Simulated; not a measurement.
## Optical spectrum of CaHfP2 (model structure), level by level

Aim: to see which settings the spectrum of CaHfP2 (model structure) depends on, and what each costs. The cell was made here by substitution or stacking, whether or not such a phase is known. It was built so: All N replaced by P and Sr replaced by Ca in the R-3m structure of SrHfN2.

Calculated with an electronic-structure code; DFT, PBE, plane-wave PAW, default files, scalar-relativistic, independent-particle optical response without local fields.

### Step 1. Starting point

It takes space group R-3m (No. 166, trigonal). The conventional cell has a = 3.669 Å, b = 3.669 Å, c = 19.421 Å, α = 90.00°, β = 90.00°, γ = 120.00°. Nearest to Hf lie 6 P at 2.48 Å. Ca has 6 P at 2.88 Å nearest. P has 3 Hf at 2.48 Å and 3 Ca at 2.88 Å nearest. All N replaced by P and Sr replaced by Ca in the R-3m structure of SrHfN2. Farther neighbours are not listed.

### Step 2. Relaxation

The structure was built or cut out here, so it is relaxed before any spectrum is computed.

This step: DFT, PBE, plane-wave PAW, default files, scalar-relativistic, relaxation.

Contents of input.yaml:

```yaml
crystal:
  lattice:
    - [1.83472623, 1.05927968, 6.47374819]
    - [-1.83472623, 1.05927968, 6.47374819]
    - [0.0, -2.11855937, 6.47374819]
  atoms:
    - { symbol: Hf, position: [0.5, 0.5, 0.5] }
    - { symbol: Ca, position: [0.0, 0.0, 0.0] }
    - { symbol: P, position: [0.767368, 0.767368, 0.767368] }
    - { symbol: P, position: [0.232632, 0.232632, 0.232632] }
kpoints:
  mp_grid: { grid: [7, 7, 7] }
scf:
  occupations: { method: fermi_dirac, width: 0.05 }
hamiltonian:
  xc: pbe
  pseudopotentials: { kind: paw }
output:
  forces: true
  stress: true
relax:
  f_tol: 0.02
  max_steps: 50
  cell: {}
```

Launch:

```bash
$ dft run input.yaml --threads 4 --pin off --max-ram 8192MiB --backend cpu --events-out ev --progress --plain --runs-dir out
```

Numbers of over 12 decimals in the logs are rounded to 6 here.

The log of the run:

```text
[...]
cell:  # Å, volume = 83.8235 Å³
    - [1.914837, 1.105531, 6.599510]
    - [-1.914837, 1.105531, 6.599510]
    - [1.5114831741074856e-17, -2.211063, 6.599510]
  atoms:
    - { symbol: Hf, position: [0.500000, 0.500000, 0.500000] }
    - { symbol: Ca, position: [-4.019441502542377e-19, -4.01944150254238e-19, -4.019441496869057e-19] }
    - { symbol: P, position: [0.759141, 0.759141, 0.759141] }
    - { symbol: P, position: [0.240859, 0.240859, 0.240859] }
[key lines of the parts left out:]
SCF converged after 7 iterations
Free energy (F): -19054.689694 eV
Fermi energy:    10.881859 eV
P = ⅓ Tr σ = 0.0184 GPa (0.184 kbar)
```

Run time: 13 s. Hardware: 4 threads of Intel Xeon at 2.80GHz (Skylake/Cascade Lake), shared host; peak memory 0.55 GiB; 36 s of CPU time.

Step by step:

| step | energy less that of the first step (eV) | largest force component (eV/Å) | pressure (GPa) | volume (Å³) |
| --- | --- | --- | --- | --- |
| 1 | 0.0000 | 3.0179 | 16.74 | 75.49 |
| 2 | -0.8304 | 0.3768 | 1.18 | 82.16 |
| 3 | -0.8443 | 0.1296 | -0.22 | 84.22 |
| 4 | -0.8537 | 0.0033 | -0.05 | 83.88 |
| 5 | -0.8537 | 0.0010 | 0.00 | 83.82 |
| 6* | -0.8558 | 0.0020 | 0.02 | 83.82 |

Relaxation steps marked * repeat the geometry before them on a plane-wave basis chosen anew for their cell, so energy and pressure can jump there.

Forces are held to the 12 operations that the run works with; a distortion that breaks them can't arise in this run.

| conventional cell, symmetrised | before | after | change |
| --- | --- | --- | --- |
| a (Å) | 3.669 | 3.830 | +4.4 % |
| b (Å) | 3.669 | 3.830 | +4.4 % |
| c (Å) | 19.421 | 19.799 | +1.9 % |
| volume (Å³/atom) | 18.87 | 20.96 | +11.0 % |

The atoms that moved most (Å, as changes of fractional coordinates times the final cell):

| atom | dx | dy | dz | length |
| --- | --- | --- | --- | --- |
| P4 | 0.000 | 0.000 | 0.163 | 0.163 |
| P3 | 0.000 | 0.000 | -0.163 | 0.163 |

Final coordinates:

```cif
data_structure
_symmetry_space_group_name_H-M 'P 1'
_symmetry_Int_Tables_number 1
_cell_length_a 6.9601
_cell_length_b 6.9601
_cell_length_c 6.9601
_cell_angle_alpha 31.938
_cell_angle_beta 31.938
_cell_angle_gamma 31.938
_cell_volume 83.82
loop_
_atom_site_label
_atom_site_type_symbol
_atom_site_fract_x
_atom_site_fract_y
_atom_site_fract_z
_atom_site_occupancy
Hf1 Hf 0.50000 0.50000 0.50000 1
Ca2 Ca 0.00000 0.00000 0.00000 1
P3 P 0.75914 0.75914 0.75914 1
P4 P 0.24086 0.24086 0.24086 1
```

The relaxation ends with a largest force component of 0.0020 eV/Å and a pressure of 0.02 GPa.

### Step 3. Spectrum

The spectrum is a sum over vertical transitions between filled and empty bands at the fixed density, so many empty bands are needed.

This step: DFT, PBE, plane-wave PAW, default files, scalar-relativistic, independent-particle optical response without local fields.

Contents of input.yaml:

```yaml
crystal:
  lattice:
    - [1.9148365381, 1.105531389, 6.5995095112]
    - [-1.9148365381, 1.105531389, 6.5995095112]
    - [0.0, -2.2110627832, 6.5995095104]
  atoms:
    - { symbol: Hf, position: [0.5, 0.5, 0.5] }
    - { symbol: Ca, position: [0.0, 0.0, 0.0] }
    - { symbol: P, position: [0.7591410147, 0.7591410147, 0.7591410147] }
    - { symbol: P, position: [0.2408589853, 0.2408589853, 0.2408589853] }
kpoints:
  mp_grid: { grid: [9, 9, 9] }
scf:
  occupations: { method: fermi_dirac, width: 0.05 }
hamiltonian:
  xc: pbe
  pseudopotentials: { kind: paw }
output:
  optics:
    e_range: [0, 22]
    de: 0.05
    sigma: 0.2
    drude_damping: 0.1
    nscf_kmesh: { grid: [14, 14, 14] }
    bands: { spectra_wanted_up_to: 22 }
```

The log of the run:

```text
[...]
Crystal: 4 atoms, lattice volume = 83.823 Å³
Basis set: ecut = 420 eV, 1649 PW (Γ), FFT grids on a1−a3, a2−a3, a3
Bands: 28, of which v1, the nominal top of the filled ones, is band 23 counted from 1 (22 counted from 0)
[...]
k-points: 85 of 729
[...]
SCF 1 converged in 11 iterations: F = -19054.693393 eV  dr2 = 7.86e-12
[...]
SCF converged after 11 iterations
Free energy (F): -19054.693393 eV
[...]
Fermi energy:    10.904266 eV
[...]
(head of the table of spectra)
# intraband_term = drude
# n_periodic_directions = 3
# eps1_interband_at_0(xx yy zz xy xz yz) = 42.232169 42.232169 23.788642 0.000000 0.000000 0.000000
# eps1_interband_at_0_completed(xx yy zz) = 42.258292 42.258292 23.814558
# k_sum = mesh_cells
# eps2_relative_error = 0.0009
# drude_weight_relative_error = 0.0076
# eps1_interband_at_0_relative_error = 0.0064
# f_sum_interband_n_eff(xx yy zz) = 27.617485 27.617485 27.775743
# f_sum_interband_n_eff_momentum_only(xx yy zz) = 26.684966 26.684966 26.850111
# fermi_ev = 10.941905
# fermi_mp_grid = 14 14 14
# fermi_mp_shift = 0 0 0
# occupation_method = fermi_dirac
# smearing_width_ev = 5e-2
# drude_damping_ev = 1e-1
# drude_plasma_energy_squared_ev2(xx yy zz xy xz yz) = 6.914407 6.914407 4.513322 0.000000 0.000000 0.000000
# drude_plasma_energy_ev(xx yy zz) = 2.629526 2.629526 2.124458
# f_sum_intraband_n_eff(xx yy zz) = 0.420345 0.420345 0.274377
# f_sum_n_eff(xx yy zz) = 28.037830 28.037830 28.050120 of n_electrons = 46.000000
```

The job ended after 3.3 min (4 threads; peak memory 4.1 GiB; 13 min of CPU time).

Read-outs, printed or worked out from the files:

* main peak of the optical conductivity above 1 eV, first axis: 5.503 eV
* centre of weight of the strongest loss peak in the window: 16.70 eV
* Drude plasma energy, first axis: 2.630 eV
* bands summed: 75
* spectra valid up to: 30.29 eV
* program's estimate of the k-sum error in Im epsilon: 0.09 %
* electrons in the f-sum: 28.04

The Im ε by photon energy; read off at these points:

| photon energy (eV) | E ∥ x or y | E ∥ z |
| --- | --- | --- |
| 0.50 | 9.98 | 5.09 |
| 1.00 | 15.5 | 9.03 |
| 1.30 | 23.7 | 13.7 |
| 1.35 | 23.8 | 13.5 |
| 1.50 | 23.7 | 12.2 |
| 2.00 | 18.6 | 9.07 |
| 2.50 | 6.99 | 8.11 |
| 3.00 | 6.42 | 7.56 |
| 3.50 | 8.28 | 7.28 |
| 4.00 | 10.6 | 11.5 |
| 4.50 | 10.6 | 12.6 |
| 4.80 | 10.8 | 13.8 |
| 5.00 | 10.5 | 12.9 |
| 5.50 | 11.0 | 9.56 |
| 6.00 | 7.99 | 7.75 |
| 6.50 | 5.61 | 7.58 |
| 7.00 | 4.85 | 7.46 |
| 7.50 | 4.64 | 6.08 |
| 8.00 | 4.39 | 5.26 |
| 8.50 | 4.13 | 3.88 |
| 9.00 | 2.66 | 2.07 |
| 9.50 | 1.98 | 1.84 |
| 10.00 | 1.28 | 1.21 |
| 10.50 | 1.38 | 1.09 |
| 11.00 | 1.76 | 1.40 |
| 11.50 | 1.57 | 1.25 |
| 12.00 | 1.59 | 1.31 |
| 12.50 | 1.49 | 1.53 |
| 13.00 | 1.25 | 1.51 |
| 13.50 | 0.908 | 1.12 |
| 14.00 | 0.747 | 0.795 |
| 14.50 | 0.545 | 0.558 |
| 15.00 | 0.498 | 0.459 |
| 15.50 | 0.406 | 0.372 |
| 16.00 | 0.283 | 0.300 |
| 16.50 | 0.263 | 0.273 |
| 17.00 | 0.193 | 0.197 |
| 17.50 | 0.169 | 0.193 |
| 18.00 | 0.154 | 0.152 |
| 18.50 | 0.148 | 0.143 |
| 19.00 | 0.119 | 0.115 |
| 19.50 | 0.117 | 0.122 |
| 20.00 | 0.105 | 0.129 |
| 20.50 | 0.0998 | 0.119 |
| 21.00 | 0.106 | 0.111 |
| 21.50 | 0.149 | 0.107 |
| 22.00 | 0.187 | 0.115 |

### Step 4. Sum at the mesh points, 13×13×13

Without k·p interpolation the sum runs over the mesh points alone, as most programs do it; it is cheaper and noisier.

Edit input.yaml of step 3 so:

```diff
@@ -23,3 +23,4 @@
     drude_damping: 0.1
-    nscf_kmesh: { grid: [14, 14, 14] }
+    nscf_kmesh: { grid: [13, 13, 13] }
+    kdotp_interpolation: "off"
     bands: { spectra_wanted_up_to: 22 }
```

The log of the run:

```text
[...]
Crystal: 4 atoms, lattice volume = 83.823 Å³
Basis set: ecut = 420 eV, 1649 PW (Γ), FFT grids on a1−a3, a2−a3, a3
Bands: 28, of which v1, the nominal top of the filled ones, is band 23 counted from 1 (22 counted from 0)
[...]
k-points: 85 of 729
[...]
SCF 1 converged in 11 iterations: F = -19054.693393 eV  dr2 = 7.86e-12
[...]
SCF converged after 11 iterations
Free energy (F): -19054.693393 eV
[...]
Fermi energy:    10.904266 eV
[...]
(head of the table of spectra)
# intraband_term = drude
# n_periodic_directions = 3
[...]
# eps1_interband_at_0_completed(xx yy zz) = 35.994325 35.994325 27.487056
# k_sum = mesh_points (output.optics.kdotp_interpolation: off)
# f_sum_interband_n_eff(xx yy zz) = 27.613831 27.613831 27.794357
# f_sum_interband_n_eff_momentum_only(xx yy zz) = 26.682317 26.682317 26.870160
# fermi_ev = 10.949690
# fermi_mp_grid = 13 13 13
# fermi_mp_shift = 0 0 0
# occupation_method = fermi_dirac
# smearing_width_ev = 5e-2
# intraband_participation_number = 131.884541 of 2197 mesh points
# intraband_mesh_spread = 1.170462
# drude_damping_ev = 1e-1
[...]
# drude_plasma_energy_ev(xx yy zz) = 2.107653 2.107653 2.051454
# intraband_mesh_error_estimate(xx yy zz lowest highest) = -0.398057 -0.398057 -0.173910 -0.398057 -0.173910
# f_sum_intraband_n_eff(xx yy zz) = 0.270053 0.270053 0.255844
# f_sum_n_eff(xx yy zz) = 27.884123 27.884123 28.050201 of n_electrons = 46.000000
```

Wall time 36 s (4 threads); peak memory 1.8 GiB.

Read-outs, printed or worked out from the files:

```
centre of weight of the strongest loss peak in the window : 16.66 eV
Drude plasma energy, first axis                           : 2.108 eV
spectra valid up to                                       : 30.31 eV
electrons in the f-sum                                    : 27.88
```

The sum runs over mesh points 0.15 Å⁻¹ apart with no interpolation, so peaks are partly noise of the mesh, and the Drude plasma energy, a sum over the Fermi surface, isn't converged.

The runs together, line E ∥ x or y. The Im ε, E ∥ x or y by photon energy; read off at these points:

| photon energy (eV) | base run | sum at the mesh points, 13×13×13 |
| --- | --- | --- |
| 0.50 | 9.98 | 8.83 |
| 1.00 | 15.5 | 17.8 |
| 1.20 | 22.8 | 23.4 |
| 1.35 | 23.8 | 22.7 |
| 1.50 | 23.7 | 22.3 |
| 2.00 | 18.6 | 17.4 |
| 2.50 | 6.99 | 8.59 |
| 3.00 | 6.42 | 6.06 |
| 3.50 | 8.28 | 8.14 |
| 4.00 | 10.6 | 10.1 |
| 4.50 | 10.6 | 10.4 |
| 5.00 | 10.5 | 10.6 |
| 5.30 | 10.8 | 11.0 |
| 5.50 | 11.0 | 10.8 |
| 6.00 | 7.99 | 7.94 |
| 6.50 | 5.61 | 5.77 |
| 7.00 | 4.85 | 4.76 |
| 7.50 | 4.64 | 4.61 |
| 8.00 | 4.39 | 4.41 |
| 8.50 | 4.13 | 4.14 |
| 9.00 | 2.66 | 2.62 |
| 9.50 | 1.98 | 2.00 |
| 10.00 | 1.28 | 1.30 |
| 10.50 | 1.38 | 1.35 |
| 11.00 | 1.76 | 1.73 |
| 11.50 | 1.57 | 1.57 |
| 12.00 | 1.59 | 1.59 |
| 12.50 | 1.49 | 1.48 |
| 13.00 | 1.25 | 1.23 |
| 13.50 | 0.908 | 0.907 |
| 14.00 | 0.747 | 0.763 |
| 14.50 | 0.545 | 0.546 |
| 15.00 | 0.498 | 0.499 |
| 15.50 | 0.406 | 0.407 |
| 16.00 | 0.283 | 0.283 |
| 16.50 | 0.263 | 0.258 |
| 17.00 | 0.193 | 0.194 |
| 17.50 | 0.169 | 0.166 |
| 18.00 | 0.154 | 0.162 |
| 18.50 | 0.148 | 0.146 |
| 19.00 | 0.119 | 0.118 |
| 19.50 | 0.117 | 0.114 |
| 20.00 | 0.105 | 0.105 |
| 20.50 | 0.0998 | 0.0981 |
| 21.00 | 0.106 | 0.102 |
| 21.50 | 0.149 | 0.152 |
| 22.00 | 0.187 | 0.191 |

The Drude plasma energy along the first axis goes from 2.63 to 2.11 eV and the centre of weight of the strongest loss peak stays at 16.7 eV, in 18 % of the base run's time.

### Step 5. Norm-conserving files

Norm-conserving potentials need a higher cutoff and treat the core region otherwise than PAW, so they check the potentials.

This step: DFT, PBE, plane waves, norm-conserving files, scalar-relativistic, independent-particle optical response without local fields.

Edit input.yaml of step 4 so:

```diff
@@ -16,3 +16,3 @@
   xc: pbe
-  pseudopotentials: { kind: paw }
+  pseudopotentials: { kind: nc }
 output:
@@ -23,4 +23,3 @@
     drude_damping: 0.1
-    nscf_kmesh: { grid: [13, 13, 13] }
-    kdotp_interpolation: "off"
+    nscf_kmesh: { grid: [14, 14, 14] }
     bands: { spectra_wanted_up_to: 22 }
```

The log of the run:

```text
[...]
Crystal: 4 atoms, lattice volume = 83.823 Å³
Basis set: ecut = 925.187132 eV, 5391 PW (Γ), FFT grids on a1−a3, a2−a3, a3
Bands: 20, of which v1, the nominal top of the filled ones, is band 16 counted from 1 (15 counted from 0)
[...]
k-points: 85 of 729
[...]
SCF 1 converged in 8 iterations: F = -2970.495445 eV  dr2 = 8.38e-8
[...]
SCF converged after 8 iterations
Free energy (F): -2970.495445 eV
[...]
Fermi energy:    9.516541 eV
[...]
(head of the table of spectra)
# intraband_term = drude
# n_periodic_directions = 3
[...]
# eps1_interband_at_0_completed(xx yy zz) = 41.845436 41.845436 23.442638
# k_sum = mesh_cells
# eps2_relative_error = 0.0010
# drude_weight_relative_error = 0.0083
# eps1_interband_at_0_relative_error = 0.0068
# f_sum_interband_n_eff(xx yy zz) = 26.968004 26.968004 27.099868
# f_sum_interband_n_eff_momentum_only(xx yy zz) = 32.187385 32.187385 32.331507
# fermi_ev = 9.555550
# fermi_mp_grid = 14 14 14
# fermi_mp_shift = 0 0 0
# occupation_method = fermi_dirac
# smearing_width_ev = 5e-2
# drude_damping_ev = 1e-1
[...]
# drude_plasma_energy_ev(xx yy zz) = 2.596251 2.596251 2.099526
# f_sum_intraband_n_eff(xx yy zz) = 0.409774 0.409774 0.267975
# f_sum_n_eff(xx yy zz) = 27.377778 27.377778 27.367843 of n_electrons = 32.000000
```

It took 7.5 min on 4 threads; peak memory 4.9 GiB.

Read-outs, printed or worked out from the files:

| Property | Result |
| --- | --- |
| main peak of the optical conductivity above 1 eV, first axis | 5.496 eV |
| centre of weight of the strongest loss peak in the window | 16.55 eV |
| Drude plasma energy, first axis | 2.596 eV |
| bands summed | 62 |
| spectra valid up to | 27.57 eV |
| program's estimate of the k-sum error in Im epsilon | 0.1 % |
| electrons in the f-sum | 27.38 |

The runs together, line E ∥ x or y. Im ε, E ∥ x or y against photon energy; read off at these points:

| photon energy (eV) | base run | norm-conserving files |
| --- | --- | --- |
| 0.50 | 9.98 | 9.77 |
| 1.00 | 15.5 | 15.0 |
| 1.35 | 23.8 | 23.6 |
| 1.50 | 23.7 | 23.5 |
| 2.00 | 18.6 | 18.8 |
| 2.50 | 6.99 | 7.05 |
| 3.00 | 6.42 | 6.40 |
| 3.50 | 8.28 | 8.25 |
| 4.00 | 10.6 | 10.6 |
| 4.50 | 10.6 | 10.6 |
| 5.00 | 10.5 | 10.6 |
| 5.50 | 11.0 | 11.0 |
| 6.00 | 7.99 | 8.02 |
| 6.50 | 5.61 | 5.64 |
| 7.00 | 4.85 | 4.87 |
| 7.50 | 4.64 | 4.66 |
| 8.00 | 4.39 | 4.43 |
| 8.50 | 4.13 | 4.11 |
| 9.00 | 2.66 | 2.68 |
| 9.50 | 1.98 | 1.98 |
| 10.00 | 1.28 | 1.28 |
| 10.50 | 1.38 | 1.40 |
| 11.00 | 1.76 | 1.79 |
| 11.50 | 1.57 | 1.60 |
| 12.00 | 1.59 | 1.62 |
| 12.50 | 1.49 | 1.52 |
| 13.00 | 1.25 | 1.25 |
| 13.50 | 0.908 | 0.841 |
| 14.00 | 0.747 | 0.704 |
| 14.50 | 0.545 | 0.493 |
| 15.00 | 0.498 | 0.333 |
| 15.50 | 0.406 | 0.221 |
| 16.00 | 0.283 | 0.194 |
| 16.50 | 0.263 | 0.162 |
| 17.00 | 0.193 | 0.120 |
| 17.50 | 0.169 | 0.108 |
| 18.00 | 0.154 | 0.118 |
| 18.50 | 0.148 | 0.111 |
| 19.00 | 0.119 | 0.101 |
| 19.50 | 0.117 | 0.0977 |
| 20.00 | 0.105 | 0.0884 |
| 20.50 | 0.0998 | 0.0805 |
| 21.00 | 0.106 | 0.0759 |
| 21.50 | 0.149 | 0.127 |
| 22.00 | 0.187 | 0.158 |

The conductivity's main peak above 1 eV stays at 5.50 eV, the Drude plasma energy along the first axis goes from 2.63 to 2.60 eV and the centre of weight of the strongest loss peak goes from 16.7 to 16.5 eV, at 2.2 times the base run's time.

(Continued in part 2 of 2.)

[Logs are printed without paths, hosts, clocks, repeated set-up lines and the standing remarks that a program may print on its own settings, such as how far it seeks lower states.]

[Hosts, paths, dates, database ids (printed as entryN), source tags and the programs' standing remarks are cut or masked in the printed files.]
